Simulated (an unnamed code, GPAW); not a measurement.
# Optical response of a layer of PtSeS (model structure)

Wanted: the polarisability per area and the absorbance of a PtSeS (model structure) sheet. The cell was made here by substitution or stacking, whether or not such a phase is known. The cell is first relaxed with the unnamed code.

Program: GPAW 26.7.0. Level of theory: DFT, LDA, plane-wave PAW (GPAW data sets), scalar-relativistic, RPA, optical limit. Results are calculated unless marked as measured.

## (1) Set-up

The cell holds 3 atoms: 1 Pt, 1 Se and 1 S. Its edges and angles: a = 3.590 Å, b = 3.590 Å, c = 28.680 Å, α = 90.0°, β = 90.0°, γ = 120.0°. The Se of the upper face replaced by S in a single layer of PtSe2. Vacuum lies along c. The height across the vacuum is the one that the program set for its solve, not the one typed.

## (2) Relaxation

Spectra hang on bond lengths, so the cell is first brought to its minimum.

This step: DFT, LDA, plane-wave PAW, default files, scalar-relativistic, relaxation (unnamed code).

input.yaml

```yaml
crystal:
  lattice:
    - [3.5902925469, 2.9e-09, 0.0]
    - [-1.795146276, 3.1092845512, 0.0]
    - [0.0, 0.0, 18.531]
  atoms:
    - { symbol: Pt, position: [0.3333333333, 0.6666666667, 0.5] }
    - { symbol: Se, position: [0.6666666667, 0.3333333333, 0.43416097] }
    - { symbol: S, position: [0.0, 0.0, 0.56583903] }
  periodic: [true, true, false]
kpoints:
  mp_grid: { grid: [7, 7, 1] }
scf:
  occupations: { method: fermi_dirac, width: 0.05 }
hamiltonian:
  xc: lda
output:
  forces: true
  stress: true
  write_density: true
  write_potential: true
  elf: true
  volumetric_format: npy
relax:
  f_tol: 0.02
  max_steps: 50
  cell: {}
```

Command:

```console
> dft run input.yaml --threads 1 --pin off --max-ram 4096MiB --backend cpu --events-out ev --progress --plain --runs-dir out
```

Numbers of over 12 decimals in the logs are rounded to 6 here.

Log:

```text
Warning: crystal.periodic: the lattice vector that does not repeat stood 0.000° off the slab's normal, 18.531 Å along it as the deck builds it. The run solves the slab on a vector along the normal, 28.680 Å long, with every atom where it was (on the deck's vector they left 16.09 Å outside them, and the widest stretch free of ions among them is 1.22 Å). A fractional position that the run reports is one of the run's ce [...]
crystal.periodic: the lattice vector that does not repeat stood 0.000° off the slab's normal, 18.531 Å along it as the deck builds it. The run solves the slab on a vector along the normal, 28.680 Å long, with every atom where it was (on the deck's vector they left 16.09 Å outside them, and the widest stretch free of ions among them is 1.22 Å). A fractional position that the run reports is one of the run's cell, which [...]
Engine: dft, x86_64-unknown-linux-gnu
Pseudopotentials: kind: paw
Pseudopotential: Pt, paw, valence charge 18, recommended cutoff 420 eV (normal), Pt.paw
Pseudopotential: Se, paw, valence charge 16, recommended cutoff 420 eV (normal), Se.paw
Pseudopotential: S, paw, valence charge 6, recommended cutoff 420 eV (normal), S.paw
Functional definition: SPW92
  exchange = slater_x
  correlation = pw_c
Crystal: 3 atoms, lattice volume = 320.165 Å³
Basis set: ecut = 420 eV, 6173 PW (Γ)
Bands: 24, of which v1, the nominal top of the filled ones, is band 20 counted from 1 (19 counted from 0)
Symmetry: 6 space group operations
Space group: P3m1 (ITA 156), of the structure as read, at distance tolerance 6.8e-5 Å
k-points: 8 of 49 (time reversal used)
Non-local potential: Pt, projectors of the file, l = 0: 3, l = 1: 2, l = 2: 2, l = 3: 1
Non-local potential: Se, projectors of the file, l = 0: 2, l = 1: 2, l = 2: 3, l = 3: 1
Non-local potential: S, projectors of the file, l = 0: 2, l = 1: 2, l = 2: 2
PAW form: soft (Blöchl's): semilocal exchange-correlation on the pseudo side does not see the compensation charge
PAW frozen core: Pt, regenerated for the run's functional, and the local potential with it (the file was generated under x = pbe(κ = 0.804, μ = 0.219515), c = pbe(β = 0.066725))
PAW frozen core: Se, regenerated for the run's functional, and the local potential with it (the file was generated under x = pbe(κ = 0.804, μ = 0.219515), c = pbe(β = 0.066725))
PAW frozen core: S, regenerated for the run's functional, and the local potential with it (the file was generated under x = pbe(κ = 0.804, μ = 0.219515), c = pbe(β = 0.066725))
PAW one-centre angular grid: Pt, 590 points (default); XC on 64 Gauss nodes
PAW one-centre angular grid: Se, 590 points (default); XC on 64 Gauss nodes
PAW one-centre angular grid: S, 110 points (default); XC on 64 Gauss nodes
Initial density: superposition of atomic densities (neutral atoms: chi_scale 0, normalization atom), corrected by the library's trained network
Initial wavefunctions: pseudopotential atomic-orbital guess
Functional: x = slater, c = lda
SCF iter   1: F=—  HF=-18498.728226 eV  |F-HF|=—  |Δ(HF+E_count)|=         —  Δρ=2.74e-3  dr2=3.75e-2  ethr=1.77e-3  ⟨swp⟩=13.0  Hψ=1491  notcnv=0
preconditioner: auto → none  [insulator: Δε(μ)=1.702 eV  Ē_g=9.370 eV  σ=0.050 eV  W_gap=1.00  n_scr=16 (ndim 8)  ℏωp=9.7 eV  f_vac=0.787  D(μ)=0.00/eV (n_scr^D=0)  ε∞_Penn≈2.1]
SCF iter   2: F=—  HF=-18498.759230 eV  |F-HF|=—  |Δ(HF+E_count)|=   3.10e-2  Δρ=3.57e-3  dr2=3.89e-1  ethr=9.37e-5  ⟨swp⟩=4.2  Hψ=506  notcnv=0
SCF iter   3: F=—  HF=-18498.728174 eV  |F-HF|=—  |Δ(HF+E_count)|=   3.11e-2  Δρ=1.65e-3  dr2=5.65e-2  ethr=9.37e-5  ⟨swp⟩=4.5  Hψ=395  notcnv=0
SCF iter   4: F=—  HF=-18498.723006 eV  |F-HF|=—  |Δ(HF+E_count)|=   5.17e-3  Δρ=7.66e-4  dr2=2.77e-3  ethr=9.37e-5  ⟨swp⟩=2.4  Hψ=269  notcnv=0
SCF iter   5: F=—  HF=-18498.723082 eV  |F-HF|=—  |Δ(HF+E_count)|=   7.65e-5  Δρ=2.85e-4  dr2=1.55e-4  ethr=6.94e-6  ⟨swp⟩=3.0  Hψ=355  notcnv=0
SCF iter   6: F=—  HF=-18498.723115 eV  |F-HF|=—  |Δ(HF+E_count)|=   3.30e-5  Δρ=7.62e-5  dr2=1.92e-5  ethr=3.88e-7  ⟨swp⟩=3.2  Hψ=418  notcnv=0
SCF iter   7: F=—  HF=-18498.723249 eV  |F-HF|=—  |Δ(HF+E_count)|=   1.33e-4  Δρ=2.74e-5  dr2=2.44e-6  ethr=4.79e-8  ⟨swp⟩=2.6  Hψ=361  notcnv=0
SCF iter   8: F=—  HF=-18498.723249 eV  |F-HF|=—  |Δ(HF+E_count)|=   2.55e-7  Δρ=7.06e-6  dr2=1.09e-7  ethr=2.50e-10  ⟨swp⟩=14.0  Hψ=2084  notcnv=0
SCF iter   9: F=-18498.723249 eV  HF=-18498.723249 eV  |F-HF|=1.73e-9  |Δ(HF+E_count)|=   7.75e-8  Δρ=1.88e-6  dr2=1.10e-8  ethr=2.50e-10  ⟨swp⟩=13.0  Hψ=1629  notcnv=0
SCF 1 converged in 9 iterations: F = -18498.723249 eV  dr2 = 1.10e-8
  greatest PAW one-centre occupation: 1.000 electrons in one spin orbital (limit 2), on the Se atom at site 1 (counted from 0), in its partial waves of l = 2
relax step   1: F+E_penalty+E_count = -18498.72324897 eV  Δ(F+E_penalty+E_count) = +0.000e0 eV  max|allowed force component| = 1.352e0 eV/Å  Δτ_max = 0.0000 Å  P = +1.852 N/m  Ω = 320.165 Å³  fix = [c, alpha, beta]  reactions: c +0.000 N/m  (9 SCF iters, dr2 threshold 1.00e-7 eV, accepted)
Crystal: 3 atoms, lattice volume = 320.456 Å³
Basis set: ecut = 420 eV, 6191 PW (Γ)
Initial density: handed on by an earlier stage of this run
Initial wavefunctions: those handed on with the density
iter 1 solved again at ethr=6.15e-5 eV; its pass at ethr=3.10e-3 eV (dr2=2.46e-2 eV) is discarded
SCF iter   1: F=—  HF=-18498.783204 eV  |F-HF|=—  |Δ(HF+E_count)|=         —  Δρ=4.79e-3  dr2=2.35e-2  ethr=6.15e-5  ⟨swp⟩=3.0  Hψ=1360  notcnv=0
preconditioner: auto → none  [insulator: Δε(μ)=1.572 eV  Ē_g=9.124 eV  σ=0.050 eV  W_gap=1.00  n_scr=16 (ndim 8)  ℏωp=9.7 eV  f_vac=0.782  D(μ)=0.00/eV (n_scr^D=0)  ε∞_Penn≈2.1]
SCF iter   2: F=—  HF=-18498.789052 eV  |F-HF|=—  |Δ(HF+E_count)|=   5.85e-3  Δρ=3.13e-3  dr2=1.28e-1  ethr=5.87e-5  ⟨swp⟩=3.2  Hψ=329  notcnv=0  recentre
SCF iter   3: F=—  HF=-18498.783841 eV  |F-HF|=—  |Δ(HF+E_count)|=   5.21e-3  Δρ=3.39e-3  dr2=6.04e-2  ethr=5.87e-5  ⟨swp⟩=4.4  Hψ=441  notcnv=0
SCF iter   4: F=—  HF=-18498.778241 eV  |F-HF|=—  |Δ(HF+E_count)|=   5.60e-3  Δρ=1.95e-3  dr2=2.34e-3  ethr=5.87e-5  ⟨swp⟩=2.5  Hψ=286  notcnv=0  defer=1
SCF iter   5: F=—  HF=-18498.778225 eV  |F-HF|=—  |Δ(HF+E_count)|=   1.65e-5  Δρ=3.80e-4  dr2=5.23e-4  ethr=5.84e-6  ⟨swp⟩=3.6  Hψ=449  notcnv=0
SCF iter   6: F=—  HF=-18498.778221 eV  |F-HF|=—  |Δ(HF+E_count)|=   3.27e-6  Δρ=2.82e-4  dr2=6.92e-4  ethr=1.31e-6  ⟨swp⟩=3.0  Hψ=415  notcnv=0
SCF iter   7: F=—  HF=-18498.778123 eV  |F-HF|=—  |Δ(HF+E_count)|=   9.85e-5  Δρ=1.08e-4  dr2=1.21e-4  ethr=1.31e-6  ⟨swp⟩=2.2  Hψ=275  notcnv=0
[...]
Crystal: 3 atoms, lattice volume = 320.464 Å³
iter 1 solved again at ethr=3.85e-6 eV; its pass at ethr=3.10e-3 eV (dr2=1.54e-3 eV) is discarded
SCF iter   1: F=—  HF=-18498.784714 eV  |F-HF|=—  |Δ(HF+E_count)|=         —  Δρ=8.34e-4  dr2=1.52e-3  ethr=3.85e-6  ⟨swp⟩=3.4  Hψ=1309  notcnv=0
preconditioner: auto → none  [insulator: Δε(μ)=1.610 eV  Ē_g=9.215 eV  σ=0.050 eV  W_gap=1.00  n_scr=16 (ndim 8)  ℏωp=9.7 eV  f_vac=0.785  D(μ)=0.00/eV (n_scr^D=0)  ε∞_Penn≈2.1]
SCF iter   2: F=—  HF=-18498.784998 eV  |F-HF|=—  |Δ(HF+E_count)|=   2.84e-4  Δρ=6.62e-4  dr2=7.02e-3  ethr=3.80e-6  ⟨swp⟩=2.4  Hψ=302  notcnv=0  recentre
SCF iter   3: F=—  HF=-18498.784678 eV  |F-HF|=—  |Δ(HF+E_count)|=   3.20e-4  Δρ=5.90e-4  dr2=3.28e-3  ethr=3.80e-6  ⟨swp⟩=2.8  Hψ=321  notcnv=0
SCF iter   4: F=—  HF=-18498.784360 eV  |F-HF|=—  |Δ(HF+E_count)|=   3.18e-4  Δρ=3.00e-4  dr2=1.44e-4  ethr=3.80e-6  ⟨swp⟩=2.2  Hψ=232  notcnv=0
SCF iter   5: F=—  HF=-18498.784455 eV  |F-HF|=—  |Δ(HF+E_count)|=   9.52e-5  Δρ=8.15e-5  dr2=1.62e-5  ethr=3.61e-7  ⟨swp⟩=3.4  Hψ=391  notcnv=0
SCF iter   6: F=—  HF=-18498.784453 eV  |F-HF|=—  |Δ(HF+E_count)|=   1.32e-6  Δρ=3.62e-5  dr2=1.07e-5  ethr=4.04e-8  ⟨swp⟩=3.0  Hψ=408  notcnv=0
SCF iter   7: F=—  HF=-18498.784452 eV  |F-HF|=—  |Δ(HF+E_count)|=   1.13e-6  Δρ=1.62e-5  dr2=2.11e-6  ethr=2.68e-8  ⟨swp⟩=1.5  Hψ=226  notcnv=0
SCF iter   8: F=-18498.784452 eV  HF=-18498.784452 eV  |F-HF|=3.72e-8  |Δ(HF+E_count)|=   1.22e-7  Δρ=3.09e-6  dr2=4.50e-8  ethr=7.50e-10  ⟨swp⟩=13.5  Hψ=2079  notcnv=0
SCF 3 converged in 8 iterations: F = -18498.784452 eV  dr2 = 4.50e-8
relax step   3: F+E_penalty+E_count = -18498.78445214 eV  Δ(F+E_penalty+E_count) = -6.228e-3 eV  max|allowed force component| = 1.327e-1 eV/Å  Δτ_max = 0.0265 Å  P = +0.083 N/m  Ω = 320.464 Å³  energy of the carried Pulay correction = -1.173e-5 eV  fix = [c, alpha, beta]  reactions: c +0.000 N/m  (8 SCF iters, dr2 threshold 3.00e-7 eV, accepted)
[...]
relax step   4: F+E_penalty+E_count = -18498.78517471 eV  Δ(F+E_penalty+E_count) = -7.226e-4 eV  max|allowed force component| = 6.970e-3 eV/Å  Δτ_max = 0.0075 Å  P = +0.004 N/m  Ω = 320.092 Å³  energy of the carried Pulay correction = +2.853e-6 eV  fix = [c, alpha, beta]  reactions: c +0.000 N/m  (6 SCF iters, dr2 threshold 3.00e-7 eV, accepted)
Initial wavefunctions: pseudopotential atomic-orbital guess (no wavefunctions were taken with the density)
iter 1 solved again at ethr=4.82e-7 eV; its pass at ethr=3.10e-3 eV (dr2=1.93e-4 eV) is discarded
SCF iter   1: F=—  HF=-18498.785046 eV  |F-HF|=—  |Δ(HF+E_count)|=         —  Δρ=7.85e-6  dr2=9.34e-8  ethr=4.82e-7  ⟨swp⟩=5.8  Hψ=2228  notcnv=0
eigensolver tolerance schedule: the retry pair's looser diagonalisation over-reported the residual by 2062.23 of it (diagonalisation noise at 0.47 of the residual, at the tolerance the schedule requests for it); recorded, not acted on — ethr = c·dr2/N_el stays at c = 1.0e-1
SCF iter   2: F=—  HF=-18498.785172 eV  |F-HF|=—  |Δ(HF+E_count)|=   1.26e-4  Δρ=5.29e-6  dr2=6.43e-7  ethr=2.34e-10  ⟨swp⟩=5.0  Hψ=651  notcnv=0
SCF iter   3: F=—  HF=-18498.785172 eV  |F-HF|=—  |Δ(HF+E_count)|=   3.43e-9  Δρ=5.15e-6  dr2=6.89e-7  ethr=2.34e-10  ⟨swp⟩=3.4  Hψ=362  notcnv=0
SCF iter   4: F=—  HF=-18498.785172 eV  |F-HF|=—  |Δ(HF+E_count)|=   4.98e-8  Δρ=2.26e-6  dr2=9.51e-8  ethr=2.34e-10  ⟨swp⟩=2.4  Hψ=234  notcnv=0
SCF iter   5: F=—  HF=-18498.785172 eV  |F-HF|=—  |Δ(HF+E_count)|=   7.09e-9  Δρ=6.68e-7  dr2=5.30e-9  ethr=2.34e-10  ⟨swp⟩=1.4  Hψ=217  notcnv=0
SCF iter   6: F=—  HF=-18498.785172 eV  |F-HF|=—  |Δ(HF+E_count)|=  3.27e-11  Δρ=2.00e-7  dr2=2.09e-10  ethr=1.32e-11  ⟨swp⟩=2.8  Hψ=325  notcnv=0
SCF iter   7: F=—  HF=-18498.785172 eV  |F-HF|=—  |Δ(HF+E_count)|=  7.28e-12  Δρ=1.07e-7  dr2=2.47e-11  ethr=1.00e-12  ⟨swp⟩=2.8  Hψ=320  notcnv=0
SCF iter   8: F=-18498.785172 eV  HF=-18498.785172 eV  |F-HF|=0.00e0  |Δ(HF+E_count)|=  3.64e-12  Δρ=3.08e-8  dr2=2.07e-12  ethr=1.00e-12  ⟨swp⟩=13.0  Hψ=1342  notcnv=0
SCF 5 converged in 8 iterations: F = -18498.785172 eV  dr2 = 2.07e-12
relax step   5: F+E_penalty+E_count = -18498.78517228 eV  Δ(F+E_penalty+E_count) = +2.429e-6 eV  max|allowed force component| = 7.166e-3 eV/Å  Δτ_max = 0.0000 Å  P = +0.003 N/m  Ω = 320.092 Å³  fix = [c, alpha, beta]  reactions: c +0.000 N/m  stress off target by 3.08e-3 N/m on what of the cell is left free  SCF on the basis re-selected at this cell (its energy is not comparable with the rows above)  (8 SCF iters)
basis re-selected at this cell: Δ(F+E_penalty+E_count) = +2.429e-6 eV, ΔP = -0.001 N/m vs the last step (what re-selecting the basis moved, of the pressure what is left beyond the Pulay correction that the steps carried, after the strain that the cell walked since its last selection, with what the two solves' SCF thresholds leave and, on support functions, any second-order correction that the steps lacked; it is no m [...]
WARN: The output density's exchange-correlation potential varies sharply where the density is thin. Do not read a vacuum level from v_tot or v_xc, or from such a field of the output density. On a cell that repeats whose density bears no net charge and no dipole along the vacuum's axis use v_es (v_loc + v_h of the components); under efield.dipole_correction with no amplitude use v_es + v_field, which holds any externa [...]
SCF converged after 8 iterations
Free energy (F): -18498.785172 eV
Harris-Foulkes:  -18498.785172 eV  (|F-HF|=0.00e0)
Internal energy: -18498.785172 eV  (E = F + TS)
E sigma→0 (E₀):  -18498.785172 eV
Entropy (-TS):   -0.000000 eV (-0.000 meV/atom)
Fermi energy:    -5.345512 eV
--- Per-component energies (eV) ---
  E_band       = -1345.370087
  E_kinetic    = 865.230533
  E_local      = -82470.145487  (includes V_loc(G=0)·N_el)
  E_nonlocal   = -353.210849
  E_hartree    = 40594.928911
  E_xc         = -460.505957
  E_vxc        = -489.336737  (∫ρ·V_xc dr)
  E_paw        = -11573.644297  (= ΣΔE_a)
  E_vpaw       = -87.764905  (= ΣTr[D̂ρ^β])
  E_aug_tail   = -0.000434  (compensation charges beyond the density's cutoff)
  E_ewald      = 34895.727979
  E_core_change = 2.834429  (= ΣΔE_core)
  E_smearing   = -0.000000  (= −TS)
  E_closure    = -0.000000  (closes the sum)
  Σ components = -18498.785172   (vs F -18498.785172, Δ=0.00e0)
--- Forces (eV/Å), atoms counted from 1 ---
  atom   1  Pt     0.00000000     0.00000000    -0.00684074
  atom   2  Se     0.00000000     0.00000000     0.00355392
  atom   3  S     -0.00000000    -0.00000000     0.00426112
  max |Σ_I F_I| component: 9.74e-4 eV/Å
--- 2D stress c σ (N/m, compression-positive) ---
        0.003075      -0.000000       0.000000
       -0.000000       0.003075      -0.000000
        0.000000      -0.000000       0.000000
  P = ½ c Tr σ = 0.0031 N/m
--- Band table (eV; the first three rows and the last of 8) ---
  k-point 0: bands = [... 16 lower, -7.4133, -6.8218, -6.3161, -6.3161, -2.9435, -2.9435, -1.3463, -0.6057]
  k-point 1: bands = [... 16 lower, -7.9915, -6.6923, -6.2989, -6.1825, -4.1156, -3.2549, -0.7780, 0.0067]
  k-point 2: bands = [... 16 lower, -8.5074, -7.0980, -6.7772, -6.4936, -4.5133, -3.4163, -0.6485, 0.3176]
  k-point 7: bands = [... 16 lower, -8.8332, -8.3828, -7.4501, -6.7546, -4.5327, -3.8188, 0.2477, 1.5191]
  the weakly bound empty levels are not read free of the cell's end (no_gap_told)
--- Relaxed structure (4 steps of the walk, 4 accepted, 1 SCFs on fresh bases) ---
  F+E_penalty+E_count = -18498.78517228 eV   max|allowed force component| = 7.166e-3 eV/Å   (the final SCF, on the basis selected at the relaxed cell)
  cell:  # Å, volume = 320.0917 Å³
    - [3.589884, 2.9219105331700965e-9, 0]
    - [-1.794942, 3.108931, 0]
    - [0, 0, 28.680252]
  atoms:
    - { symbol: Pt, position: [0.333333, 0.666667, 0.324643] }
    - { symbol: Se, position: [0.666667, 0.333333, 0.278516] }
    - { symbol: S, position: [0, -1.4524132900275062e-19, 0.366028] }
```

It took 26 s on 1 thread of Intel Xeon Platinum 8488C (Sapphire Rapids), shared host; peak memory 0.5 GiB.

With the open boundary the program solves in a cell lengthened to 28.7 Å along the normal; volumes below are of that cell.

Step by step:

```csv
step,energy less that of the first step (eV),largest force component (eV/Å),volume (Å³)
1,0.0000,1.3523,320.16
2,-0.0550,0.3636,320.46
3,-0.0612,0.1327,320.46
4,-0.0619,0.0070,320.09
5*,-0.0619,0.0072,320.09
```

Relaxation steps marked * repeat the geometry before them on a plane-wave basis chosen anew for their cell, so energy and pressure can jump there.

The run keeps the 6 symmetry operations that it works with, so distortions that break them were not tested.

```csv
cell as run,before,after,change
a (Å),3.590,3.590,-0.0 %
b (Å),3.590,3.590,-0.0 %
```

The atoms that moved most (Å, along periodic axes as changes of fractional coordinates times the final cell, across vacuum about the mean position):

```csv
atom,dx,dy,dz,length
Se2,0.000,0.000,-0.058,0.058
Pt1,0.000,0.000,0.045,0.045
S3,0.000,0.000,0.012,0.012
```

The relaxed structure:

```
Pt Se S
1.0
     3.58988    0.00000    0.00000
    -1.79494    3.10893    0.00000
     0.00000    0.00000   28.68025
Pt Se S
1 1 1
Direct
  0.33333 0.66667 0.32464
  0.66667 0.33333 0.27852
  0.00000 0.00000 0.36603
```

The relaxation ends with a largest force component of 0.0072 eV/Å.

[end of part 1 of 2]

[Machine, clock and banner lines and Python warnings are left out of the logs.]

[Logs are printed without paths, hosts, clocks, repeated set-up lines and the standing remarks that a program may print on its own settings, such as how far it seeks lower states.]

[Hosts, paths, dates, database ids (printed as entryN), source tags and the programs' standing remarks are cut or masked in the printed files.]
